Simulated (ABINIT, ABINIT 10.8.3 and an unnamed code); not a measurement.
**RbBr (Fm-3m): one GW calculation in two programs**

At matched settings, how closely do two programs agree for RbBr (Fm-3m)?

Main program and level: ABINIT 10.8.3 and the unnamed code; PBE and many-body steps on it, plane waves.

The database entry behind the starting cell differs from later determinations by our own check (about 0.5 % short), so it need not match the best structure at ambient conditions.

## (1) Starting point

The structure is cubic, space group Fm-3m (No. 225). The conventional cell has a = 6.854 Å, b = 6.854 Å, c = 6.854 Å, α = 90.00°, β = 90.00°, γ = 90.00°. Nearest to Rb lie 6 Br at 3.43 Å. Nearest to Br lie 6 Rb at 3.43 Å. Farther neighbours and most contacts between anions are not listed.

The cell and positions come from the Crystallography Open Database and are kept as given unless a step says otherwise.

## (2) Empty states on the mesh, 4×4×4 mesh, 1478 bands

This step: ABINIT 10.8.3; DFT, PBE, plane waves, norm-conserving pseudopotentials.

The sums over transitions need many empty states on a uniform mesh; this step solves for them.

run.abi reads:

```
acell 3*1.0 Angstrom
rprim 
  0.000000000000 3.427000000000 3.427000000000
  3.427000000000 0.000000000000 3.427000000000
  3.427000000000 3.427000000000 -0.000000000000
ntypat 2
znucl 37 35
natom 2
typat 1 2
xred 
  0.000000000000 0.000000000000 0.000000000000
  0.500000000000 0.500000000000 0.500000000000
pp_dirpath "pseudos"
pseudos "Rb.upf, Br.upf"
ecut 19
ngkpt 4 4 4
nshiftk 1
shiftk 0 0 0
kptopt 1
chksymbreak 0
irdden 1
istwfk *1
nband 1478
prtvol 0
optdriver 6
gwr_task "HDIAGO"
paral_kgb 0
occopt 1
indata_prefix "in"
outdata_prefix "out"
tmpdata_prefix "tmp"
```

Started as:

```
$ OMP_NUM_THREADS=1 mpirun -n 4 abinit run.abi > log
```

Log:

```text
.Version 10.8.3 of ABINIT. v10.8.2 released Aug 2026.

 Symmetries : space group Fm -3 m (#225); Bravais cF (face-center cubic)
[... echo of the input left out ...]
== DATASET  1 ==================================================================
-   mpi_nproc: 4, omp_nthreads: 1 (-1 if OMP is not activated)

--- !DatasetInfo
iteration_state: {dtset: 1, }
dimensions: {natom: 2, nkpt: 8, mband: 1478, nsppol: 1, nspinor: 1, nspden: 1, mpw: 2180, }
cutoff_energies: {ecut:  19.0, pawecutdg:  -1.0, }
[...]
Direct band gap semiconductor
 Fundamental gap:     4.364 (eV)
   VBM:    -1.042 (eV) at k: [ 0.0000E+00,  0.0000E+00,  0.0000E+00]
   CBM:     3.322 (eV) at k: [ 0.0000E+00,  0.0000E+00,  0.0000E+00]
 Direct gap:         4.364 (eV) at k: [ 0.0000E+00,  0.0000E+00,  0.0000E+00]

== END DATASET(S) ==============================================================
================================================================================

 -outvars: echo values of variables after computation  --------
           etotal      0.0000000000E+00
            nband        1478
             nkpt           8
          spgroup         225
 [... the other variables as echoed above ...]

 Calculation completed.
```

Elapsed: 27 s, on 4 MPI ranks of Arm Neoverse V1, shared host; peak memory 1.4 GiB; 1.8 min of CPU time.

Numbers from this step:

```
gap                                                           : 4.364 eV
k of the valence top                                          : 0, 0, 0
k of the conduction bottom                                    : 0, 0, 0
least direct gap                                              : 4.364 eV
k points computed                                             : 8
lowest point of the top converged band, above the valence top : 394.4428 eV
```

On this mesh the gap is 4.364 eV.

The density comes from a self-consistent run that is not shown.

## (3) Screening, 4×4×4 mesh, 604 bands, screening to 283 eV

The RPA dielectric matrix is built and inverted for each q.

This step: RPA screening on PBE, plane waves, norm-conserving pseudopotentials.

run.abi: that of step 2 with these lines changed.

```diff
@@ -20,10 +20,11 @@
 chksymbreak 0
-irdden 1
 istwfk *1
-nband 1478
-prtvol 0
-optdriver 6
-gwr_task "HDIAGO"
-paral_kgb 0
 occopt 1
+irdwfk 1
+optdriver 3
+nband 604
+ecuteps 10.4
+inclvkb 2
+awtr 1
+symchi 1
 indata_prefix "in"
```

Log:

```text
.Version 10.8.3 of ABINIT. v10.8.2 released Aug 2026.

 Symmetries : space group Fm -3 m (#225); Bravais cF (face-center cubic)
[... echo of the input left out ...]
== DATASET  1 ==================================================================
-   mpi_nproc: 4, omp_nthreads: 1 (-1 if OMP is not activated)

--- !DatasetInfo
iteration_state: {dtset: 1, }
dimensions: {natom: 2, nkpt: 8, mband: 604, nsppol: 1, nspinor: 1, nspden: 1, mpw: 2180, }
cutoff_energies: {ecut:  19.0, pawecutdg:  -1.0, }
electrons: {nelect:   1.60000000E+01, charge:   0.00000000E+00, occopt:   1.00000000E+00, tsmear:   1.00000000E-02, }

 SCREENING: Calculation of the susceptibility and dielectric matrices

 Based on a program developped by R.W. Godby, V. Olevano, G. Onida, and L. Reining.
 Incorporated in ABINIT by V. Olevano, G.-M. Rignanese, and M. Torrent.
.Using double precision arithmetic ; gwpc =  8

[... cell and pseudopotentials left out ...]
--------------------------------------------------------------------------------

 ==== K-mesh for the wavefunctions ====
 Number of points in the irreducible wedge :     8
[... list of points left out ...]
 Together with 48 symmetry operations and time-reversal symmetry
 yields    64 points in the full Brillouin Zone.

 ==== Q-mesh for the screening function ====
 Number of points in the irreducible wedge :     8
[... list of points left out ...]
 Together with 48 symmetry operations and time-reversal symmetry
 yields    64 points in the full Brillouin Zone.

 setmesh: FFT mesh size selected  =    32x   32x   32
          total number of points  =        32768

 vcoul_init : cutoff-mode = AUXILIARY_FUNCTION
 q-points for optical limit:   1
     1)      0.000010    0.000020    0.000030

- screening: taking advantage of time-reversal symmetry
- Maximum band index for partially occupied states nbvw = 8
- Remaining bands to be divided among processors   nbcw = 596
- Number of bands treated by each node ~149

 Number of electrons calculated from density =   16.0000; Expected =   16.0000
 average of density, n =  0.029454
 r_s =    2.0087
 omega_plasma =   16.5551 [eV]

 calculating chi0 at frequencies [eV] :
  1    0.000000E+00    0.000000E+00
  2    0.000000E+00    1.655507E+01

--------------------------------------------------------------------------------
  q-point number  1        q = ( 0.000000, 0.000000, 0.000000) [r.l.u.]
--------------------------------------------------------------------------------
[... chi0 elements left out ...]
 For q-point:  0.000010 0.000020 0.000030
  dielectric constant =   2.3653
  dielectric constant without local fields =   2.8438

  Average fulfillment of the sum rule on Im[epsilon] for q-point    1 :     99.29  [%]
[... wings left out ...]
  q-point number  2        q = ( 0.250000, 0.000000, 0.000000) [r.l.u.]
--------------------------------------------------------------------------------
[... chi0 elements left out ...]
  Average fulfillment of the sum rule on Im[epsilon] for q-point    2 :    100.95  [%]

 [... 6 further q-points ...]
```

Elapsed: 9.1 min, on 4 MPI ranks; peak memory 3.3 GiB; 36 min of CPU time.

Numbers from this step:

- ε∞ with local fields, on this mesh, along the program's q direction: 2.365
- the same without local fields: 2.844
- plasma frequency: 16.56 eV
- plane waves in the screening matrix: 893

Local fields lower ε∞ by 17 %.

## (4) ABINIT, norm-conserving, Godby-Needs plasmon pole

The self-energy is evaluated for the states that the input lists, and the levels follow from it, in one-shot runs by the linearised quasiparticle equation.

This step: G0W0 on PBE, plane waves, norm-conserving pseudopotentials.

run.abi: that of step 3 with these lines changed.

```diff
@@ -23,8 +23,15 @@
 irdwfk 1
-optdriver 3
+optdriver 4
 nband 604
+gwcalctyp 0
+ecutsigx 19
+symsigma 1
+nkptgw 1
+kptgw 
+  0.0000000000 0.0000000000 0.0000000000
+bdgw 
+  6 12
 ecuteps 10.4
-inclvkb 2
-awtr 1
-symchi 1
+irdscr 1
+ppmodel 1
 indata_prefix "in"
```

Log:

```text
.Version 10.8.3 of ABINIT. v10.8.2 released Aug 2026.

 Symmetries : space group Fm -3 m (#225); Bravais cF (face-center cubic)
[... echo of the input left out ...]
== DATASET  1 ==================================================================
-   mpi_nproc: 4, omp_nthreads: 1 (-1 if OMP is not activated)

--- !DatasetInfo
iteration_state: {dtset: 1, }
dimensions: {natom: 2, nkpt: 8, mband: 604, nsppol: 1, nspinor: 1, nspden: 1, mpw: 2180, }
cutoff_energies: {ecut:  19.0, pawecutdg:  -1.0, }
electrons: {nelect:   1.60000000E+01, charge:   0.00000000E+00, occopt:   1.00000000E+00, tsmear:   1.00000000E-02, }

 SIGMA: Calculation of the GW corrections

 Based on a program developped by R.W. Godby, V. Olevano, G. Onida, and L. Reining.
 Incorporated in ABINIT by V. Olevano, G.-M. Rignanese, and M. Torrent.
.Using double precision arithmetic ; gwpc =  8

[... cell and pseudopotentials left out ...]
--------------------------------------------------------------------------------

 ==== K-mesh for the wavefunctions ====
 Number of points in the irreducible wedge :     8
[... list of points left out ...]
 Together with 48 symmetry operations and time-reversal symmetry
 yields    64 points in the full Brillouin Zone.

 ==== Q-mesh for screening function ====
 Number of points in the irreducible wedge :     8
[... list of points left out ...]
 Together with 48 symmetry operations and time-reversal symmetry
 yields    64 points in the full Brillouin Zone.

 vcoul_init : cutoff-mode = AUXILIARY_FUNCTION
 q-points for optical limit:   1
     1)      0.000010    0.000020    0.000030
 setmesh: FFT mesh size selected  =    36x   36x   36
          total number of points  =        46656

 Number of electrons calculated from density =   16.0000; Expected =   16.0000
 average of density, n =  0.029454
 r_s =    2.0087
 omega_plasma =   16.5551 [eV]

 === KS Band Gaps ===
  >>>> For spin  1
   Minimum direct gap =   4.3636 [eV], located at k-point      :   0.0000  0.0000  0.0000
   Fundamental gap    =   4.3636 [eV], Top of valence bands at :   0.0000  0.0000  0.0000
                                       Bottom of conduction at :   0.0000  0.0000  0.0000
 SIGMA fundamental parameters:
 PLASMON POLE MODEL  1
 number of plane-waves for SigmaX                 2109
 number of plane-waves for SigmaC and W            893
 number of plane-waves for wavefunctions          2109
 number of bands                                   604
 number of independent spin polarizations            1
 number of spinorial components                      1
 number of k-points in IBZ                           8
 number of q-points in IBZ                           8
 number of symmetry operations                      48
 number of k-points in BZ                           64
 number of q-points in BZ                           64
 number of frequencies for dSigma/dE                 9
 frequency step for dSigma/dE [eV]                0.25
 number of omega for Sigma on real axis              0
 max omega for Sigma on real axis  [eV]           0.00
 zcut for avoiding poles [eV]                     0.10

 EPSILON^-1 parameters (SCR file):
 dimension of the eps^-1 matrix on file            893
 dimension of the eps^-1 matrix used               893
 number of plane-waves for wavefunctions          2109
 number of bands                                   604
 number of q-points in IBZ                           8
 number of frequencies                               2
 number of real frequencies                          1
 number of imag frequencies                          1

 matrix elements of self-energy operator (all in [eV])

 Perturbative Calculation

--- !SelfEnergy_ee
iteration_state: {dtset: 1, }
kpoint     : [   0.000,    0.000,    0.000, ]
spin       : 1
KS_gap     :    4.364
QP_gap     :    6.888
Delta_QP_KS:    2.524
data: !SigmaeeData |
     Band     E0 <VxcDFT>   SigX SigC(E0)      Z dSigC/dE  Sig(E)    E-E0       E
        6  -1.042 -12.668 -16.491   1.353   0.811  -0.233 -14.672  -2.003  -3.045
        7  -1.042 -12.668 -16.491   1.353   0.811  -0.233 -14.672  -2.003  -3.045
        8  -1.042 -12.668 -16.491   1.353   0.811  -0.233 -14.672  -2.003  -3.045
        9   3.322  -6.375  -2.894  -2.880   0.867  -0.153  -5.854   0.521   3.843
       10   6.243  -7.381  -3.248  -3.002   0.862  -0.160  -6.406   0.974   7.218
       11   6.243  -7.381  -3.248  -3.002   0.862  -0.160  -6.406   0.974   7.218
       12   6.243  -7.381  -3.248  -3.002   0.862  -0.160  -6.406   0.974   7.218

== END DATASET(S) ==============================================================
================================================================================

 -outvars: echo values of variables after computation  --------
           etotal      0.0000000000E+00
            nband         604
             nkpt           8
          spgroup         225
 [... the other variables as echoed above ...]

 Calculation completed.
```

Wall time 5.1 min (4 MPI ranks); peak memory 4.5 GiB.

Numbers from this step:

| Item | Value |
| --- | --- |
| G0W0 gap on the points computed | 6.888 eV |
| starting gap on the mesh | 4.364 eV |
| k of the valence top | 0, 0, 0 |
| k of the conduction bottom | 0, 0, 0 |
| Z at the valence top | 0.811 |
| Z at the conduction bottom | 0.867 |
| least direct G0W0 gap on the computed points | 6.888 eV |

The gap on the mesh goes from 4.36 eV to 6.89 eV, a correction of +2.52 eV.

## (5) Screening, 4×4×4 mesh, 604 bands, screening to 283 eV

This step: RPA screening on PBE, plane waves, norm-conserving pseudopotentials.

run.abi: that of step 4 with these lines changed.

```diff
@@ -23,15 +23,14 @@
 irdwfk 1
-optdriver 4
+optdriver 3
 nband 604
-gwcalctyp 0
-ecutsigx 19
-symsigma 1
-nkptgw 1
-kptgw 
-  0.0000000000 0.0000000000 0.0000000000
-bdgw 
-  6 12
 ecuteps 10.4
-irdscr 1
-ppmodel 1
+inclvkb 2
+awtr 1
+symchi 1
+gwcalctyp 2
+nfreqre 16
+freqremax 40 eV
+nfreqim 8
+spmeth 1
+nomegasf 120
 indata_prefix "in"
```

Log:

```text
.Version 10.8.3 of ABINIT. v10.8.2 released Aug 2026.

 Symmetries : space group Fm -3 m (#225); Bravais cF (face-center cubic)
[... echo of the input left out ...]
== DATASET  1 ==================================================================
-   mpi_nproc: 4, omp_nthreads: 1 (-1 if OMP is not activated)

--- !DatasetInfo
iteration_state: {dtset: 1, }
dimensions: {natom: 2, nkpt: 8, mband: 604, nsppol: 1, nspinor: 1, nspden: 1, mpw: 2180, }
cutoff_energies: {ecut:  19.0, pawecutdg:  -1.0, }
electrons: {nelect:   1.60000000E+01, charge:   0.00000000E+00, occopt:   1.00000000E+00, tsmear:   1.00000000E-02, }

 SCREENING: Calculation of the susceptibility and dielectric matrices

 Based on a program developped by R.W. Godby, V. Olevano, G. Onida, and L. Reining.
 Incorporated in ABINIT by V. Olevano, G.-M. Rignanese, and M. Torrent.
.Using double precision arithmetic ; gwpc =  8

[... cell and pseudopotentials left out ...]
--------------------------------------------------------------------------------

 ==== K-mesh for the wavefunctions ====
 Number of points in the irreducible wedge :     8
[... list of points left out ...]
 Together with 48 symmetry operations and time-reversal symmetry
 yields    64 points in the full Brillouin Zone.

 ==== Q-mesh for the screening function ====
 Number of points in the irreducible wedge :     8
[... list of points left out ...]
 Together with 48 symmetry operations and time-reversal symmetry
 yields    64 points in the full Brillouin Zone.

 setmesh: FFT mesh size selected  =    32x   32x   32
          total number of points  =        32768

 vcoul_init : cutoff-mode = AUXILIARY_FUNCTION
 q-points for optical limit:   1
     1)      0.000010    0.000020    0.000030

- screening: taking advantage of time-reversal symmetry
- Maximum band index for partially occupied states nbvw = 8
- Remaining bands to be divided among processors   nbcw = 596
- Number of bands treated by each node ~149

 Number of electrons calculated from density =   16.0000; Expected =   16.0000
 average of density, n =  0.029454
 r_s =    2.0087
 omega_plasma =   16.5551 [eV]

 calculating chi0 at frequencies [eV] :
  1    0.000000E+00    0.000000E+00
  2    2.666667E+00    0.000000E+00
  3    5.333333E+00    0.000000E+00
[...]
23    0.000000E+00    4.216289E+01
 24    0.000000E+00    5.936581E+01

--------------------------------------------------------------------------------
  q-point number  1        q = ( 0.000000, 0.000000, 0.000000) [r.l.u.]
--------------------------------------------------------------------------------
[... chi0 elements left out ...]
  [... further frequencies ...]

 No. of calculated frequencies >  15, stop printing
 For q-point:  0.000010 0.000020 0.000030
  dielectric constant =   2.3941
  dielectric constant without local fields =   2.8846

  Average fulfillment of the sum rule on Im[epsilon] for q-point    1 :     99.30  [%]
[... wings left out ...]
  q-point number  2        q = ( 0.250000, 0.000000, 0.000000) [r.l.u.]
--------------------------------------------------------------------------------
[... chi0 elements left out ...]
  [... further frequencies ...]

 No. of calculated frequencies >  15, stop printing
  Average fulfillment of the sum rule on Im[epsilon] for q-point    2 :    100.96  [%]

 [... 6 further q-points ...]
```

Elapsed: 35 min, on 4 MPI ranks; peak memory 6.3 GiB; 2.3 h of CPU time.

Numbers from this step:

```yaml
eps_infinity_with_local_fields_on_this_mesh_along_the_program_s_q_direction: 2.394
the_same_without_local_fields: 2.885
plasma_frequency: 16.56 eV
plane_waves_in_the_screening_matrix: 893
```

[end of part 1 of 2]

[Paths, hosts, dates, memory and timing lines, banners, echoed tables and standing remarks are left out of the program output.]

[Logs are printed without paths, hosts, clocks, repeated set-up lines and the standing remarks that a program may print on its own settings, such as how far it seeks lower states.]

[Runs of the session that timed out or met a known fault of the program may be left out.]

[Hosts, paths, dates, database ids (printed as entryN), source tags and the programs' standing remarks are cut or masked in the printed files.]

[G0W0 gaps are taken among the corrected bands and points alone; a level outside them can change the order at an edge.]

[Where the unnamed code stands beside ABINIT at settings called matched, ABINIT's density can come from a denser mesh and the files from another edition; pairs whose starting gaps differed by over 0.03 eV were left out, so agreement reads better than it is.]
